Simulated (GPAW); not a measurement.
Two runs on TiO2 (Rutile).

```xyz
6
Lattice="4.5922 0.0000 0.0000 0.0000 4.5922 0.0000 0.0000 0.0000 2.9574" Properties=species:S:1:pos:R:3 pbc="T T T"
Ti    0.0000    0.0000    0.0000
Ti    2.2961    2.2961    1.4787
O     1.4004    1.4004    0.0000
O     0.8957    3.6965    1.4787
O     3.1918    3.1918    0.0000
O     3.6965    0.8957    1.4787
```

The cell and positions come from the Crystallography Open Database and are kept as given unless a step says otherwise.

The first (GPAW, G0W0 on LDA, PAW, 4×4×6 mesh, 141 bands, screening to 100 eV, Godby-Needs plasmon pole) moved the gap on the mesh from 1.82 eV to 3.67 eV.

**Question.** What gap does the second give (GPAW, G0W0 with rALDA vertex on LDA, PAW, 4×4×6 mesh, 65 bands, screening to 60 eV, Godby-Needs plasmon pole)?

3.78 eV, that is +0.11 eV from the first. 

These stock PAW sets were not made for GW.

In the G0W0 with rALDA vertex run levels were corrected at 1 k point alone, so a gap called «on the mesh» is the least over those, and an edge elsewhere would be missed.

Wall times in the study that this comes from, which may hold more runs than are used here (GPAW, LDA, TiO2, 6 atoms, k-mesh 4×4×6, cutoff 600 eV), all on 4 MPI ranks of Arm Neoverse V2, shared host:

| run | bands | screening cutoff | frequencies | wall time |
| --- | --- | --- | --- | --- |
| states at fixed density | 151 | – | – | 63 s |
| GW | 141 | 100 eV | plasmon pole | 9.3 min |
| GW | 65 | 60 eV | plasmon pole | 2.5 min |

Each time is that of one step. Some steps read the files of earlier runs, which need not all be listed here.

[Paths, hosts, dates, memory and timing lines, banners, echoed tables and standing remarks are left out of the program output.]

[Logs are printed without paths, hosts, clocks, repeated set-up lines and the standing remarks that a program may print on its own settings, such as how far it seeks lower states.]

[Runs of the session that timed out or met a known fault of the program may be left out.]

[Hosts, paths, dates, database ids (printed as entryN), source tags and the programs' standing remarks are cut or masked in the printed files.]
